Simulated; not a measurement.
# AlN (P6_3mc): a many-body input that goes wrong, and its mend

A first try at the G0W0 gap of AlN (P6_3mc), what the program said, and an input that works.

Main program and level: unnamed code; G0W0 on PBE, plane waves, PAW; PAW set soft_1.

The database entry behind the starting cell differs from later determinations by our own check (inner coordinate u about 0.002 short), so it need not match the best structure at ambient conditions.

### 1. Set-up

Symmetry: P6_3mc, No. 186, hexagonal system. The conventional cell has a = 3.113 Å, b = 3.113 Å, c = 4.981 Å, α = 90.00°, β = 90.00°, γ = 120.00°. Al has 4 N at 1.89 Å nearest. N has 4 Al at 1.89 Å nearest. Farther neighbours and most contacts between anions are not listed.

The cell and positions come from the Crystallography Open Database and are kept as given unless a step says otherwise.

### 2. First try

input.yaml reads:

```yaml
crystal:
  lattice:
    - [3.113, 0.0, 0.0]
    - [-1.5565, 2.695937082, 0.0]
    - [0.0, 0.0, 4.981]
  atoms:
    - { symbol: Al, position: [0.3333333333, 0.6666666667, 0.0] }
    - { symbol: Al, position: [0.6666666667, 0.3333333333, 0.5] }
    - { symbol: "N", position: [0.3333333333, 0.6666666667, 0.38] }
    - { symbol: "N", position: [0.6666666667, 0.3333333333, 0.88] }
kpoints:
  mp_grid: { grid: [6, 6, 4] }
hamiltonian:
  xc: pbe
  pseudopotentials: { kind: paw, paw: { folder: soft_1 } }
scf:
  occupations: { method: fixed }
  max_iter: 3
gw:
  n_empty_bands: 44
  ecut_chi: 60
  qp_bands: [v2, c2]
  qp_kpoints: band_edges
  screening: { model: contour_deformation }
```

Run with:

```console
dft run input.yaml --threads 3 --pin off --max-ram 92160MiB --backend cuda --events-out ev --progress --plain --runs-dir out --devices 1 --max-vram 13GiB
```

Numbers of over 12 decimals in the logs are rounded to 6 here.

The program printed:

```text
GPUs: using 1 of 1 available (devices: 1).
Engine: dft, x86_64-unknown-linux-gnu
Pseudopotentials: kind: paw
Pseudopotential: Al, paw, valence charge 3, recommended cutoff 420 eV (normal), soft_1/Al.paw
Pseudopotential: N, paw, valence charge 5, recommended cutoff 420 eV (normal), soft_1/N.paw
Functional definition: PBE
  parameter kappa = 0.804
  parameter beta = 0.066725
  exchange = pbe_x(kappa = kappa, mu = beta*pi^2/3)
  correlation = pbe_c(beta = beta)
device memory: the entry about to start is reckoned to put 0.5 GiB on a device that reports 38.2 GiB free (of which the cap on the GPU budget leaves the run 13.0 GiB)
GPU FFT provider: cuFFT
GPU libraries: cuBLAS 13.8.2, cuFFT 12.4.0, cuSOLVER 12.3.4
Crystal: 4 atoms, lattice volume = 41.803 Å³
Basis set: ecut = 420 eV, 809 PW (Γ)
Bands: 12, of which v1, the nominal top of the filled ones, is band 8 counted from 1 (7 counted from 0)
Symmetry: 12 space group operations
Space group: P63mc (ITA 186), of the structure as read, at distance tolerance 3.5e-5 Å
k-points: 21 of 144 (time reversal used)
Non-local potential: Al, projectors of the file, l = 0: 2, l = 1: 2, l = 2: 1
Non-local potential: N, projectors of the file, l = 0: 2, l = 1: 2, l = 2: 1
PAW form: soft (Blöchl's): semilocal exchange-correlation on the pseudo side does not see the compensation charge
PAW one-centre angular grid: Al, 110 points (default); XC on 64 Gauss nodes
PAW one-centre angular grid: N, 110 points (default); XC on 64 Gauss nodes
Initial density: superposition of atomic densities (chi_scale 0.1, normalization cell, long waves kept (reshape's long-wave potential 0.00 eV rms))
Initial wavefunctions: pseudopotential atomic-orbital guess
GPU buffer pool allocated for 20736 grid points (all kernels)
GPU transforms: local potential and band sums: pruned to the plane-wave sphere, on 24×24×36
Functional: x = pbe(κ = 0.804, μ = 0.219515), c = pbe(β = 0.066725)
SCF iter   1: F=—  HF=-1851.407436 eV  |F-HF|=—  |Δ(HF+E_count)|=         —  Δρ=1.39e-1  dr2=9.83e0  ethr=3.10e-3  ⟨swp⟩=5.6  Hψ=3148  notcnv=0
preconditioner: auto → none  [insulator: Δε(μ)=5.473 eV  Ē_g=14.253 eV  n_scr=2 (ndim 8)  ℏωp=23.0 eV  f_vac=0.000  ε∞_Penn≈3.6]
SCF iter   2: F=—  HF=-1848.927835 eV  |F-HF|=—  |Δ(HF+E_count)|=    2.48e0  Δρ=7.67e-2  dr2=1.45e0  ethr=3.10e-3  ⟨swp⟩=4.3  Hψ=2618  notcnv=0
SCF iter   3: F=—  HF=-1848.520366 eV  |F-HF|=—  |Δ(HF+E_count)|=   4.07e-1  Δρ=2.33e-2  dr2=1.15e-1  ethr=3.10e-3  ⟨swp⟩=5.8  Hψ=1912  notcnv=0
Error: did not converge after 3 iterations: dr2 = 1.15e-1 (threshold 1.00e-7), under the density mixer `msr1`, which `scf.mixing.algorithm: auto` chose by the deck's other keys (type `scf.mixing.algorithm: msr1` to keep it); at k-index 0, counted from 0 in this SCF's own list of k-points, the highest band that the last eigensolve's fill by count filled, 6.981674 eV, and the lowest that it left empty, 11.174937 eV, la [...]
```

The job ended after 8.6 s (1 × NVIDIA H100 80GB HBM3 (shared by 6 runs) with 3 threads of AMD EPYC 7R13 (Zen 3), shared host; peak memory 0.83 GiB).

**Diagnosis.**

No converged result was reached; the numbers in the log don't describe the system.

The program's message: “Error: did not converge after 3 iterations: dr2 = 1.15e-1 (threshold 1.00e-7), under the density mixer `msr1`, which `scf.mixing.algorithm: auto` chose by the deck's other keys (type `scf.mixing.algor …”

The fault: too few SCF iterations. The ground state must converge before anything is built on it.

### 3. A better input

Now the one-shot GW correction: screening in the RPA, then the self-energy of the levels asked for. This step takes PAW set soft_1 files.

Edit input.yaml of step 2 so:

```diff
@@ -17,6 +17,5 @@
   occupations: { method: fixed }
-  max_iter: 3
 gw:
-  n_empty_bands: 44
-  ecut_chi: 60
+  n_empty_bands: 33
+  ecut_chi: 50
   qp_bands: [v2, c2]
```

The program printed:

```text
GPUs: using 1 of 1 available (devices: 1).
[...]
GPU FFT provider: cuFFT
GPU libraries: cuBLAS 13.8.2, cuFFT 12.4.0, cuSOLVER 12.3.4
Crystal: 4 atoms, lattice volume = 41.803 Å³
Basis set: ecut = 420 eV, 809 PW (Γ)
Bands: 12, of which v1, the nominal top of the filled ones, is band 8 counted from 1 (7 counted from 0)
Symmetry: 12 space group operations
[...]
k-points: 21 of 144 (time reversal used)
[...]
GPU buffer pool allocated for 20736 grid points (all kernels)
[...]
SCF iter   1: F=—  HF=-1851.407366 eV  |F-HF|=—  |Δ(HF+E_count)|=         —  Δρ=1.39e-1  dr2=9.84e0  ethr=3.10e-3  ⟨swp⟩=4.8  Hψ=1366  notcnv=0  defer=10
[...]
SCF iter   7: F=-1848.508205 eV  HF=-1848.508205 eV  |F-HF|=1.96e-9  |Δ(HF+E_count)|=   7.05e-8  Δρ=2.65e-6  dr2=1.58e-9  ethr=6.25e-10  ⟨swp⟩=4.1  Hψ=1133  notcnv=0
SCF 1 converged in 7 iterations: F = -1848.508205 eV  dr2 = 1.58e-9
[...]
0     7      6.9331   -21.7172     3.8099   -17.6723  0.7915     6.6976     6.6981  root
     0     8      7.1126   -21.7778     3.7749   -17.8132  0.7921     6.9225     6.9229  root
     0     9     11.3260    -9.8000    -3.6495   -14.4586  0.8257    12.3423    12.3351  root
     0    10     13.7812    -7.9362    -4.0673   -13.2051  0.8284    14.9945    14.9828  root
     1     7      6.8333   -21.7205     3.8352   -17.6285  0.7909     6.5759     6.5765  root
     1     8      6.8333   -21.7205     3.8352   -17.6285  0.7909     6.5759     6.5765  root
     1     9     12.2816   -10.1396    -3.6294   -14.9413  0.8194    13.4643    13.4538  root
     1    10     13.8987    -8.2310    -4.0864   -13.5497  0.8248    15.1438    15.1309  root
[...]
20     7      6.3358   -21.7364     3.9093   -17.4712  0.7879     5.9786     5.9799  root
    20     8      6.3358   -21.7364     3.9093   -17.4712  0.7879     5.9786     5.9799  root
    20     9     14.5445    -6.8458    -4.1161   -12.2056  0.8101    15.8047    15.7882  root
    20    10     14.5445    -6.8458    -4.1161   -12.2056  0.8101    15.8047    15.7882  root
[key lines of the parts left out:]
SCF converged after 7 iterations
Free energy (F): -1848.508205 eV
Fermi energy:    7.112566 eV
```

Run time: 12 s. Hardware: 1 × NVIDIA H100 80GB HBM3 (shared by 6 runs) with 3 threads; peak memory 0.98 GiB.

This step gave:

```
bands summed                                 : 41
RPA ε∞ on this mesh (eigenvalues)            : 4.319, 4.319, 4.473
plane waves in the screening matrix          : 35
q-points in the mesh                         : 144
G0W0 gap on the mesh                         : 5.412 eV
k of the valence top                         : 0, 0, 0
k of the conduction bottom                   : 0, 0, 0
starting gap on the mesh                     : 4.213 eV
Z at the valence top                         : 0.7921
Z at the conduction bottom                   : 0.8257
least direct G0W0 gap on the computed points : 5.412 eV
```

The gap on the mesh goes from 4.21 eV to 5.41 eV, a correction of +1.20 eV. Between the two edge states, bare exchange in place of the xc potential would open the gap by 8.62 eV, and correlation takes back 7.42 eV.

### 4. Summary of results

```json
{"first try": "not converged after 8.6 s", "better run": "G0W0 gap on the mesh 5.41 eV (6×6×4 mesh, 33 empty bands, screening to 50 eV, PAW set soft_1 files)"}
```

The second run differs in: empty bands, screening cutoff (eV) and iteration cap. Bands and cutoff are finite, so the gap is not at the basis limit. The miss can reach some tenths of an eV and take either sign; the mesh is an error of its own.

[Paths, hosts, dates, memory and timing lines, banners, echoed tables and standing remarks are left out of the program output.]

[Logs are printed without paths, hosts, clocks, repeated set-up lines and the standing remarks that a program may print on its own settings, such as how far it seeks lower states.]

[Runs of the session that timed out or met a known fault of the program may be left out.]

[Cells called generated may have been cut or substituted from an entry of the Crystallography Open Database or the Materials Project.]

[Hosts, paths, dates, database ids (printed as entryN), source tags and the programs' standing remarks are cut or masked in the printed files.]
